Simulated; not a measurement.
# Na2S: valence-band photoemission, part 3 of 3

What would valence photoemission of Na2S look like, and what sets its shape?

DFT, PBE, plane-wave PAW, default files, scalar-relativistic (the session's first sound run).

So far. Step 3 (With r²SCAN): At this level the gap is 3.03 eV on the path. Step 5 (Another set of PAW files): The gap on the path, least direct gap on the path and gap on the k-mesh move by 0.02 eV at most against the base run, so this change doesn't matter for them.

The database entry behind the starting cell differs from later determinations by our own check (about 0.15 % long), so it need not match the best structure at ambient conditions.

**6. Other settings**

This step: DFT, PBE, plane-wave PAW, default files, scalar-relativistic; changed: scf.occupations.method = "methfessel_paxton", scf.occupations.width = 0.3.

Other settings are tried.

Input file input.yaml:

```yaml
crystal:
  lattice:
    - [0.0, 3.2735, 3.2735]
    - [3.2735, 0.0, 3.2735]
    - [3.2735, 3.2735, 0.0]
  atoms:
    - { symbol: S, position: [0.0, 0.0, 0.0] }
    - { symbol: Na, position: [0.75, 0.75, 0.75] }
    - { symbol: Na, position: [0.25, 0.25, 0.25] }
kpoints:
  mp_grid: { grid: [8, 8, 8] }
scf:
  occupations: { method: methfessel_paxton, width: 0.3 }
  n_extra_bands: 10
hamiltonian:
  xc: pbe
  pseudopotentials: { kind: paw }
output:
  forces: true
  stress: true
  dos:
    projected: true
    de: 0.05
    e_range: [-28, 12]
    nscf_kmesh: { grid: [12, 12, 12] }
```

The run is started by

```console
dft run input.yaml --threads 2 --pin off --max-ram 4096MiB --backend cpu --events-out ev --progress --plain --runs-dir out
```

Numbers of over 12 decimals in the logs are rounded to 6 here.

What it wrote:

```text
[...]
Crystal: 3 atoms, lattice volume = 70.156 Å³
Basis set: ecut = 420 eV, 1363 PW (Γ), exchange–correlation on 64×64×64 points (8 copies of the dense FFT grid, shifted against one another)
Bands: 22, of which v1, the nominal top of the filled ones, is band 12 counted from 1 (11 counted from 0)
Symmetry: 48 space group operations
[...]
k-points: 29 of 512
[...]
SCF iter   1: F=—  HF=-3878.143136 eV  |F-HF|=—  |Δ(HF+E_count)|=         —  Δρ=4.41e-4  dr2=2.58e-4  ethr=1.77e-3  ⟨swp⟩=5.0  Hψ=2801  notcnv=0
[...]
SCF iter   7: F=-3878.142388 eV  HF=-3878.142388 eV  |F-HF|=4.32e-8  |Δ(HF+E_count)|=   1.34e-7  S|Δr|=    0.00e0  Δρ=6.74e-6  dr2=5.43e-8  ethr=4.17e-10  ⟨swp⟩=6.0  Hψ=2540  notcnv=0
SCF 1 converged in 7 iterations: F = -3878.142388 eV  dr2 = 5.43e-8
[...]
SCF converged after 7 iterations
[...]
Free energy (F): -3878.142388 eV
[...]
Internal energy: -3878.142388 eV  (E = F + TS)
E sigma→0 (E₀):  -3878.142388 eV
Fermi energy:    3.319820 eV
Step filling:    the computed levels leave a gap of 2.4787 eV = 8.3 smearing widths at the electron count; against every level under it full and every level over it empty, smearing changes F+E_penalty+E_count by +6.20e-8 meV and its σ→0 estimate by -4.96e-7 meV
[...]
--- Stress (GPa, compression-positive) ---
        0.276732       0.000000       0.000000
       -0.000000       0.276732      -0.000000
        0.000000       0.000000       0.276732
  P = ⅓ Tr σ = 0.2767 GPa (2.767 kbar)
--- Band table (eV; the first three rows and the last of 29) ---
  k-point 0: bands = [... 8 lower, -8.1175, 2.0170, 2.0170, 2.0170, 4.4957, 9.7300, 9.7300, 9.7300, ... 6 higher]
  k-point 1: bands = [... 8 lower, -8.0836, 1.6470, 1.9966, 1.9966, 4.9711, 9.5066, 9.8241, 9.8241, ... 6 higher]
  k-point 2: bands = [... 8 lower, -8.0000, 1.0204, 1.9489, 1.9489, 5.8462, 9.0467, 9.6533, 9.6533, ... 6 higher]
  k-point 28: bands = [... 8 lower, -7.8003, 1.0041, 1.0041, 1.4388, 6.8250, 9.2161, 9.2161, 9.2825, ... 6 higher]
```

It took 2.6 s on 2 threads of Arm Neoverse V2, shared host; peak memory 0.31 GiB; 5 s of CPU time.

Residual by cycle:

cycle, log10 residual and a bar from the least value:
```
        1       -3.6 #############################
        2       -3.5 ##############################
        3       -4.8 ####################
        4       -5.6 #############
        5       -5.7 #############
        6       -6.3 ########
        7       -7.3
```

The run finished with changed settings (scf.occupations.method = "methfessel_paxton" and scf.occupations.width = 0.3); it serves as a test.

Side by side:

```tsv
quantity	this run	sound run	difference
free energy (eV)	-3878.1	-3878.1	1.1e-8
energy at zero smearing (eV)	-3878.1	-3878.1	1.0e-8
Fermi energy (eV)	3.3198	3.2839	0.0359
pressure (GPa)	0.27673	0.27676	-2.8e-5
```

**7. Other settings: basis.ecutwfc = "33.1 Ry"**

This step: DFT, PBE, plane-wave PAW, default files, scalar-relativistic; changed: basis.ecutwfc = "33.1 Ry".

Some settings are changed to see whether the read-outs move.

input.yaml: that of step 6 with these lines changed.

```diff
@@ -12,3 +12,3 @@
 scf:
-  occupations: { method: methfessel_paxton, width: 0.3 }
+  occupations: { method: fermi_dirac, width: 0.02 }
   n_extra_bands: 10
@@ -25 +25,3 @@
     nscf_kmesh: { grid: [12, 12, 12] }
+basis:
+  ecutwfc: "33.1 Ry"
```

What it wrote:

```text
[...]
Crystal: 3 atoms, lattice volume = 70.156 Å³
Basis set: ecut = 450.348442 eV, 1471 PW (Γ), exchange–correlation on 72×72×72 points (8 copies of the dense FFT grid, shifted against one another)
Bands: 22, of which v1, the nominal top of the filled ones, is band 12 counted from 1 (11 counted from 0)
Symmetry: 48 space group operations
[...]
k-points: 29 of 512
[...]
SCF iter   1: F=—  HF=-3878.143345 eV  |F-HF|=—  |Δ(HF+E_count)|=         —  Δρ=3.95e-4  dr2=2.07e-4  ethr=1.77e-3  ⟨swp⟩=6.0  Hψ=2839  notcnv=0  defer=14
[...]
SCF iter   8: F=-3878.142710 eV  HF=-3878.142710 eV  |F-HF|=1.38e-8  |Δ(HF+E_count)|=   5.92e-8  Δρ=3.60e-6  dr2=1.75e-8  ethr=4.17e-10  ⟨swp⟩=8.1  Hψ=2417  notcnv=0
SCF 1 converged in 8 iterations: F = -3878.142710 eV  dr2 = 1.75e-8
[...]
SCF converged after 8 iterations
Free energy (F): -3878.142710 eV
[...]
Internal energy: -3878.142710 eV  (E = F + TS)
E sigma→0 (E₀):  -3878.142710 eV
Fermi energy:    3.284020 eV
[...]
--- Stress (GPa, compression-positive) ---
        0.276952       0.000000       0.000000
        0.000000       0.276952      -0.000000
        0.000000      -0.000000       0.276952
  P = ⅓ Tr σ = 0.2770 GPa (2.770 kbar)
--- Band table (eV; the first three rows and the last of 29) ---
  k-point 0: bands = [... 8 lower, -8.1174, 2.0171, 2.0171, 2.0171, 4.4958, 9.7301, 9.7301, 9.7301, ... 6 higher]
  k-point 1: bands = [... 8 lower, -8.0835, 1.6471, 1.9967, 1.9967, 4.9712, 9.5067, 9.8242, 9.8242, ... 6 higher]
  k-point 2: bands = [... 8 lower, -7.9999, 1.0205, 1.9490, 1.9490, 5.8463, 9.0467, 9.6533, 9.6533, ... 6 higher]
  k-point 28: bands = [... 8 lower, -7.8002, 1.0042, 1.0042, 1.4388, 6.8250, 9.2162, 9.2162, 9.2826, ... 6 higher]
```

Wall time 2.9 s (2 threads); peak memory 0.34 GiB.

This step gave:

```yaml
free_energy: -3878.1427 eV
fermi_energy: 3.284 eV
pressure: 0.2770 GPa
gap_on_the_k_mesh: 2.479 eV
share_of_occupied_states_in_no_projected_shell: 0.0043 of the occupied states in the window
```

The DOS has structure finer than the step of the table below, so its rows give means over 2 eV, whole bins alone (the curve runs from -23.8 to 11.9 eV). Peaks (eV: height): total -22.3: 93.9, -9.9: 12.8; S 3p -1.3: 4.62, -0.2: 7.13; S 3s -9.9: 11.9; Na 3s -9.9: 0.827, -1.3: 1.24, 6.3: 2.01, 7.2: 1.85; Na 3p* 7.3: 2.71, 7.8: 2.66, 9.5: 2.41, 10.8: 2.23.

* holds the states left over by the projection beside any projected weight of its own. DOS against E, zero at the valence-band maximum; means over each step; values in states/eV/cell:

```tsv
E (eV)	total	S 3p	S 3s	Na 3s	Na 3p*	Na 2p
-22	6.00	0.00559	0.00128	0.00410	0	5.99
-20	0	0	0	0	0	0
-18	0	0	0	0	0	0
-16	0	0	0	0	0	0
-14	0	0	0	0	0	0
-12	0	0	0	0	0	0
-10	1.00	1.1e-4	0.889	0.106	0.00478	0
-8	0	0	0	0	0	0
-6	0	0	0	0	0	0
-4	0	0	0	0	0	0
-2	0.897	0.686	0.0102	0.194	0.00766	0
0	2.10	1.99	0.00561	0.0700	0.0399	0
2	0.0104	9.1e-4	0.00259	0.00682	9.7e-5	0
4	0.756	0.0860	0.0578	0.307	0.305	0
6	1.24	0.0792	0.0234	0.671	0.464	0
8	2.20	0.100	0.00533	0.464	1.63	0
10	1.60	0.0130	9.9e-4	0.0247	1.56	0
```

Side by side:

```tsv
quantity	this run	base run	difference
gap on the k-mesh (eV)	2.4787	2.4786	6.7e-5
```

The gap on the k-mesh moves by 0.00 eV at most against the base run, so this change doesn't matter for them.

**8. What came out**

```json
{
  "least gap on the mesh and the path": "2.48 eV",
  "strongest listed peak within 13 eV of the zero, at 1486.7 eV": "9.9 eV binding, mostly S 3s",
  "strongest listed peak within 13 eV of the zero, at 21.2 eV": "0.3 eV binding, mostly S 3p",
  "PBE (4.5 s on 2 threads)": "gap 2.48 eV, highest Al Kα peak within 13 eV at 9.9 eV (S 3s)",
  "r²SCAN (9.2 s on 2 threads)": "gap 3.03 eV, highest Al Kα peak within 13 eV at 10.3 eV (S 3s)",
  "PBE0 (11 s on 2 threads)": "gap 4.13 eV on a coarse mesh, an upper bound, highest Al Kα peak within 13 eV at 11.0 eV (S 3s)",
  "another set of paw files (25 s on 2 threads)": "gap 2.46 eV, highest Al Kα peak within 13 eV at 9.9 eV (S 3s)",
  "other settings #2 (2.9 s on 2 threads)": "gap 2.48 eV, highest Al Kα peak within 13 eV at 9.9 eV (S 3s)"
}
```

In words: Na2S is an insulator or semiconductor at the base level (gap 2.48 eV), and its valence spectrum changes with photon energy as the shells' cross sections do. At 1486.7 eV the valence spectrum has its highest listed peaks within 13 eV at 0.3 eV (S 3p), 1.3 eV (S 3p) and 9.9 eV (S 3s), and the deeper Na 2p line at 22.2 eV is higher still (without the spin–orbit splitting that a measurement shows). The shell named is the one with most of the intensity, cross sections included, not always the one with most states there. In the main run, from 1486.7 eV towards hard X-rays the S 3s share grows by 43 points, as its cross section falls more slowly with photon energy than those of the shells it gains on. With r²SCAN, the gap on the path moves from 2.48 to 3.03 eV. On its own mesh the hybrid gives a gap of 4.13 eV; that mesh may miss the band edges, so it is an upper bound and isn't set against the base run's. With potentials jth, the gap on the path moves from 2.48 to 2.46 eV. At 21.2 eV the area is led by S 3p (99 %), at 8047.8 eV by S 3s (66 %), a shell that the model's window at 21.2 eV leaves out. These are Kohn–Sham levels; self-energy shifts and satellites are missing. Each run has its own recipe for the spectra (widths, photon energies, in some runs the light), so peak heights and places can differ between runs for that reason too. Semilocal Kohn–Sham gaps are too small as a rule. Runs of this task that aren't shown: a run on the same cell and settings as one shown.

[Logs are printed without paths, hosts, clocks, repeated set-up lines and the standing remarks that a program may print on its own settings, such as how far it seeks lower states.]

[Hosts, paths, dates, database ids (printed as entryN), source tags and the programs' standing remarks are cut or masked in the printed files.]

[Maps of the electrostatic potential energy from the program leave out the sawtooth potential of an applied field or a dipole correction, so their vacuum need not be flat; work functions include it.]

[Peak lists hold at most the 14 tallest peaks of each spectrum; further lines can be left out.]
